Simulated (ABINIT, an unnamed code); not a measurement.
# TaC (Fm-3m): phonons by linear response

How does TaC (Fm-3m) vibrate, and is this structure a minimum?

Method: DFT LDA, scalar-relativistic, plane waves, PseudoDojo norm-conserving pseudopotentials, in ABINIT 10.8.3.

The database entry behind the starting cell differs from later determinations by our own check (0.1 to 0.3 % short, probably kX units), so it need not match the best structure at ambient conditions.

**1. The starting structure**

It takes space group Fm-3m (No. 225, cubic). Conventional cell: a = 4.446 Å, b = 4.446 Å, c = 4.446 Å, α = 90.00°, β = 90.00°, γ = 90.00°. Nearest to Ta lie 6 C at 2.22 Å. C has 6 Ta at 2.22 Å nearest. Farther neighbours are not listed.

Coordinates:

```cif
data_structure
_symmetry_space_group_name_H-M 'Fm-3m'
_symmetry_Int_Tables_number 225
_cell_length_a 4.4460
_cell_length_b 4.4460
_cell_length_c 4.4460
_cell_angle_alpha 90.000
_cell_angle_beta 90.000
_cell_angle_gamma 90.000
_cell_volume 87.88
loop_
_atom_site_label
_atom_site_type_symbol
_atom_site_symmetry_multiplicity
_atom_site_Wyckoff_symbol
_atom_site_fract_x
_atom_site_fract_y
_atom_site_fract_z
_atom_site_occupancy
Ta1 Ta 4 a 0.00000 0.00000 0.00000 1
C1 C 4 b 0.50000 0.00000 0.00000 1
```

**2. A probe with smearing**

A first run with smearing and empty bands tells whether the crystal has a gap, which decides between fixed occupations and smearing later on.

probe.abi

```
# ground state
tolvrs 1.0d-08
prtden 1
prtwf 1

# basis, mesh and filling
ecut 37.0
ngkpt 8 8 8
nshiftk 1
shiftk 0.0 0.0 0.0
istwfk *1
occopt 7
tsmear 0.005
nband 15
nstep 100
diemac 9.0
prtebands 0
prtgsr 0

# cell and atoms
acell 5.940914847 5.940914847 5.940914847
rprim 
    0.0 0.7071067812 0.7071067812
    0.7071067812 0.0 0.7071067812
    0.7071067812 0.7071067812 0.0
ntypat 2
znucl 73 6
natom 2
typat 1 2
xred 
    0.0 0.0 0.0
    0.5 0.5 0.5
pp_dirpath "./pseudo"
pseudos "Ta.upf, C.upf"
```

Launch:

```console
$ OMP_NUM_THREADS=1 mpirun -n 4 abinit probe.abi > probe.log
```

Numbers of over 12 decimals in the logs are rounded to 6 here.

probe.abo, the main output file:

```text
[banners, grids, parts of the stress and lines that vanish by symmetry left out]
- input  file    -> probe.abi
- output file    -> probe.abo
- root for input  files -> probei
[...]
Symmetries : space group Fm -3 m (#225); Bravais cF (face-center cubic)
[...]
mpw =        1639          nfft =       46656          nkpt =          29
[...]
== DATASET  1 ==================================================================
[...]
cutoff_energies: {ecut:  37.0, pawecutdg:  -1.0, }
[...]
ETOT  1  -71.058315369611    -7.106E+01 1.544E-01 9.475E+02
 ETOT  2  -70.952790125524     1.055E-01 1.568E-02 1.644E+03
 ETOT  3  -71.247871780500    -2.951E-01 1.078E-02 1.331E+00
 ETOT  4  -71.248230082248    -3.583E-04 3.848E-03 4.633E-01
 ETOT  5  -71.248102187628     1.279E-04 1.667E-03 9.389E-01
 ETOT  6  -71.248266672972    -1.645E-04 1.206E-03 1.102E-01
 ETOT  7  -71.248288100851    -2.143E-05 6.487E-04 2.731E-03
 ETOT  8  -71.248288643730    -5.429E-07 3.208E-04 7.248E-06
 ETOT  9  -71.248288645184    -1.454E-09 1.026E-03 2.326E-09
 At SCF step    9       vres2   =  2.33E-09 < tolvrs=  1.00E-08 =>converged.
[...]
sigma(1 1)=  3.19096434E-04  sigma(3 2)=  0.00000000E+00
  sigma(2 2)=  3.19096434E-04  sigma(3 1)=  0.00000000E+00
  sigma(3 3)=  3.19096434E-04  sigma(2 1)=  0.00000000E+00
[...]
convergence: {deltae: -1.454E-09, res2:  2.326E-09, residm:  1.026E-03, diffor: null, }
etotal    :  -7.12482886E+01
[...]
sigma(1 1)=  3.19096434E-04  sigma(3 2)=  0.00000000E+00
  sigma(2 2)=  3.19096434E-04  sigma(3 1)=  0.00000000E+00
  sigma(3 3)=  3.19096434E-04  sigma(2 1)=  0.00000000E+00
[...]
- sigma(1 1)=  9.38814123E+00  sigma(3 2)=  0.00000000E+00
- sigma(2 2)=  9.38814123E+00  sigma(3 1)=  0.00000000E+00
- sigma(3 3)=  9.38814123E+00  sigma(2 1)=  0.00000000E+00
[...]
fcart     -0.0000000000E+00 -0.0000000000E+00 -0.0000000000E+00
           strten      3.1909643443E-04  3.1909643443E-04  3.1909643443E-04
================================================================================

[key lines of the parts left out:]
pressure_GPa:  -9.3881E+00
```

Wall time 8.6 s (4 MPI ranks of Intel Xeon Platinum 8488C (Sapphire Rapids), shared host); 33 s of CPU time.

This step gave:

```yaml
volume_per_atom: 10.99 Å³
pressure: -9.388 GPa
gap_on_the_k_mesh: 0 eV
```

No gap opens on this mesh, so smearing is kept; the printed pressure holds the stress of the finite basis too.

**3. Relaxation**

The harmonic expansion needs vanishing forces, and a free crystal bears no stress, so cell and atoms are brought to rest. Stress is more sensitive to the basis than forces are: the last 3 Ha under the cutoff are smoothed with ecutsm, and the cutoff is raised above that of the later runs.

relax.abi

```
# relaxation
ionmov 2
optcell 2
dilatmx 1.08
ntime 40
tolmxf 1.0d-05
tolvrs 1.0d-14
prtwf 0
prtden 0
chksymtnons 0

# basis, mesh and filling
ecut 46.0
ecutsm 3.0
ngkpt 10 10 10
nshiftk 1
shiftk 0.0 0.0 0.0
istwfk *1
occopt 7
tsmear 0.01
nband 15
nstep 100
diemac 1000000.0
prtebands 0
prtgsr 0

# cell and atoms
acell 5.940914847 5.940914847 5.940914847
rprim 
    0.0 0.7071067812 0.7071067812
    0.7071067812 0.0 0.7071067812
    0.7071067812 0.7071067812 0.0
ntypat 2
znucl 73 6
natom 2
typat 1 2
xred 
    0.0 0.0 0.0
    0.5 0.5 0.5
pp_dirpath "./pseudo"
pseudos "Ta.upf, C.upf"
```

Launch:

```console
$ OMP_NUM_THREADS=1 mpirun -n 4 abinit relax.abi > relax.log
```

relax.abo, the main output file:

```text
[banners, grids, parts of the stress and lines that vanish by symmetry left out]
- input  file    -> relax.abi
- output file    -> relax.abo
- root for input  files -> relaxi
[...]
Symmetries : space group Fm -3 m (#225); Bravais cF (face-center cubic)
[...]
mpw =        2812          nfft =       64000          nkpt =          47
[...]
== DATASET  1 ==================================================================
[...]
cutoff_energies: {ecut:  46.0, pawecutdg:  -1.0, }
[...]
ETOT  1  -71.057653843832    -7.106E+01 1.606E-01 1.311E+03
 ETOT  2  -70.996670841900     6.098E-02 5.780E-02 1.911E+03
 ETOT  3  -71.248549140813    -2.519E-01 6.392E-02 1.503E+00
 ETOT  4  -71.249047747374    -4.986E-04 9.936E-03 4.403E-01
 ETOT  5  -71.249025234883     2.251E-05 3.139E-03 4.292E-01
[...]
At SCF step   12       vres2   =  7.07E-18 < tolvrs=  1.00E-14 =>converged.
[...]
sigma(1 1)=  3.10645353E-04  sigma(3 2)=  0.00000000E+00
  sigma(2 2)=  3.10645353E-04  sigma(3 1)=  0.00000000E+00
  sigma(3 3)=  3.10645353E-04  sigma(2 1)=  0.00000000E+00
[...]
convergence: {deltae:  1.194E-12, res2:  7.072E-18, residm:  1.005E-04, diffor: null, }
etotal    :  -7.12490879E+01
[...]
ETOT  1  -71.247186143101    -7.125E+01 2.627E-02 2.660E+01
[...]
At SCF step    9       vres2   =  3.47E-16 < tolvrs=  1.00E-14 =>converged.
[...]
sigma(1 1)= -1.46288304E-05  sigma(3 2)=  0.00000000E+00
  sigma(2 2)= -1.46288304E-05  sigma(3 1)=  0.00000000E+00
  sigma(3 3)= -1.46288304E-05  sigma(2 1)=  0.00000000E+00
[...]
convergence: {deltae: -2.004E-12, res2:  3.472E-16, residm:  3.306E-07, diffor: null, }
etotal    :  -7.12497121E+01
[...]
ETOT  1  -71.249708667796    -7.125E+01 1.243E-06 5.017E-02
[...]
At SCF step    8       vres2   =  9.37E-17 < tolvrs=  1.00E-14 =>converged.
[...]
sigma(1 1)=  5.01230034E-07  sigma(3 2)=  0.00000000E+00
  sigma(2 2)=  5.01230034E-07  sigma(3 1)=  0.00000000E+00
  sigma(3 3)=  5.01230034E-07  sigma(2 1)=  0.00000000E+00
[...]
convergence: {deltae:  6.679E-13, res2:  9.371E-17, residm:  5.649E-10, diffor: null, }
etotal    :  -7.12497133E+01
[...]
ETOT  1  -71.249713344192    -7.125E+01 6.446E-08 5.523E-05
[...]
ETOT  6  -71.249713349347     1.023E-12 2.412E-08 5.064E-14
 ETOT  7  -71.249713349348    -7.958E-13 2.702E-08 6.916E-17
 At SCF step    7       vres2   =  6.92E-17 < tolvrs=  1.00E-14 =>converged.
[...]
sigma(1 1)=  7.48974546E-10  sigma(3 2)=  0.00000000E+00
  sigma(2 2)=  7.48974549E-10  sigma(3 1)=  0.00000000E+00
  sigma(3 3)=  7.48974546E-10  sigma(2 1)=  0.00000000E+00
[...]
convergence: {deltae: -7.958E-13, res2:  6.916E-17, residm:  2.702E-08, diffor: null, }
etotal    :  -7.12497133E+01
[...]
At Broyd/MD step   4, gradients are converged :
[...]
sigma(1 1)=  7.48974546E-10  sigma(3 2)=  0.00000000E+00
  sigma(2 2)=  7.48974549E-10  sigma(3 1)=  0.00000000E+00
  sigma(3 3)=  7.48974546E-10  sigma(2 1)=  0.00000000E+00
[...]
- sigma(1 1)=  2.20355919E-05  sigma(3 2)=  0.00000000E+00
- sigma(2 2)=  2.20355920E-05  sigma(3 1)=  0.00000000E+00
- sigma(3 3)=  2.20355919E-05  sigma(2 1)=  0.00000000E+00
[...]
fcart     -0.0000000000E+00 -0.0000000000E+00 -0.0000000000E+00
           strten      7.4897454558E-10  7.4897454905E-10  7.4897454558E-10
================================================================================

[key lines of the parts left out:]
pressure_GPa:  -2.2036E-05
Total energy (etotal) [Ha]= -7.12497133493475E+01
```

It took 60 s on 4 MPI ranks; 3.9 min of CPU time.

Step by step:

| step | energy less that of the first step (eV) | largest force (eV/Å) | volume (Å³) |
| --- | --- | --- | --- |
| 1 | 0.0000 | 0.0000 | 21.97 |
| 2 | -0.0170 | 0.0000 | 21.36 |
| 3 | -0.0170 | 0.0000 | 21.39 |
| 4 | -0.0170 | 0.0000 | 21.39 |

```
conventional cell, symmetrised  before  after  change
                         a (Å)   4.446  4.406  -0.9 %
                         b (Å)   4.446  4.406  -0.9 %
                         c (Å)   4.446  4.406  -0.9 %
              volume (Å³/atom)   10.99  10.69  -2.7 %
```

The relaxed structure:

```xyz
2
Lattice="0.0000 2.2032 2.2032 2.2032 0.0000 2.2032 2.2032 2.2032 0.0000" Properties=species:S:1:pos:R:3 pbc="T T T"
Ta    0.0000    0.0000    0.0000
C     2.2032    2.2032    2.2032
```

This step gave:

| Quantity | Value |
| --- | --- |
| volume per atom | 10.69 Å³ |
| pressure | -2.20e-5 GPa |

The volume changes by -2.7 % in this run and stands -2.7 % from the first cell.

**4. Self-consistent run for the response**

First-order wavefunctions inherit every error of the ground state, hence the very tight tolvrs. Smearing stays on, as the first look found no gap above 0.3 eV.

gs.abi

```
# ground state
tolvrs 1.0d-16
prtden 1
prtwf 1

# basis, mesh and filling
ecut 37.0
ngkpt 10 10 10
nshiftk 1
shiftk 0.0 0.0 0.0
istwfk *1
occopt 7
tsmear 0.01
nband 15
nstep 100
diemac 1000000.0
prtebands 0
prtgsr 0

# cell and atoms
acell 5.887892971 5.887892971 5.887892971
rprim 
    0.0 0.7071067812 0.7071067812
    0.7071067812 0.0 0.7071067812
    0.7071067812 0.7071067812 0.0
ntypat 2
znucl 73 6
natom 2
typat 1 2
xred 
    0.0 0.0 0.0
    0.5 0.5 0.5
pp_dirpath "./pseudo"
pseudos "Ta.upf, C.upf"
```

Launch:

```console
$ OMP_NUM_THREADS=1 mpirun -n 4 abinit gs.abi > gs.log
```

gs.abo, the main output file:

```text
[banners, grids, parts of the stress and lines that vanish by symmetry left out]
- input  file    -> gs.abi
- output file    -> gs.abo
- root for input  files -> gsi
[...]
Symmetries : space group Fm -3 m (#225); Bravais cF (face-center cubic)
[...]
mpw =        1572          nfft =       46656          nkpt =          47
[...]
== DATASET  1 ==================================================================
[...]
cutoff_energies: {ecut:  37.0, pawecutdg:  -1.0, }
[...]
ETOT  1  -71.060800083461    -7.106E+01 1.570E-01 9.511E+02
 ETOT  2  -71.012364499018     4.844E-02 9.116E-02 1.332E+03
 ETOT  3  -71.249125949896    -2.368E-01 5.645E-02 9.198E-01
 ETOT  4  -71.249531110249    -4.052E-04 7.006E-03 2.201E-01
 ETOT  5  -71.249522381581     8.729E-06 3.455E-03 1.822E-01
[...]
ETOT 11  -71.249558225281    -1.322E-12 3.949E-04 1.009E-13
 ETOT 12  -71.249558225280     6.821E-13 4.241E-04 1.618E-18
 At SCF step   12       vres2   =  1.62E-18 < tolvrs=  1.00E-16 =>converged.
[...]
sigma(1 1)=  1.07282636E-05  sigma(3 2)=  0.00000000E+00
  sigma(2 2)=  1.07282636E-05  sigma(3 1)=  0.00000000E+00
  sigma(3 3)=  1.07282636E-05  sigma(2 1)=  0.00000000E+00
[...]
convergence: {deltae:  6.821E-13, res2:  1.618E-18, residm:  4.241E-04, diffor: null, }
etotal    :  -7.12495582E+01
[...]
sigma(1 1)=  1.07282636E-05  sigma(3 2)=  0.00000000E+00
  sigma(2 2)=  1.07282636E-05  sigma(3 1)=  0.00000000E+00
  sigma(3 3)=  1.07282636E-05  sigma(2 1)=  0.00000000E+00
[...]
- sigma(1 1)=  3.15636412E-01  sigma(3 2)=  0.00000000E+00
- sigma(2 2)=  3.15636412E-01  sigma(3 1)=  0.00000000E+00
- sigma(3 3)=  3.15636412E-01  sigma(2 1)=  0.00000000E+00
[...]
fcart     -0.0000000000E+00 -0.0000000000E+00 -0.0000000000E+00
           strten      1.0728263598E-05  1.0728263598E-05  1.0728263598E-05
================================================================================

[key lines of the parts left out:]
pressure_GPa:  -3.1564E-01
```

Wall time 15 s (4 MPI ranks); 59 s of CPU time.

Numbers from this step:

```yaml
pressure: -0.3156 GPa
```

The cell stands at -0.32 GPa: the relaxation ran with a smoothed and higher cutoff, and the difference is a stress of the finite basis.

(Continued in part 2 of 4.)

[Host names and launcher messages were left out of these logs when they were recorded.]

[Logs are printed without paths, hosts, clocks, repeated set-up lines and the standing remarks that a program may print on its own settings, such as how far it seeks lower states.]

[Hosts, paths, dates, database ids (printed as entryN), source tags and the programs' standing remarks are cut or masked in the printed files.]
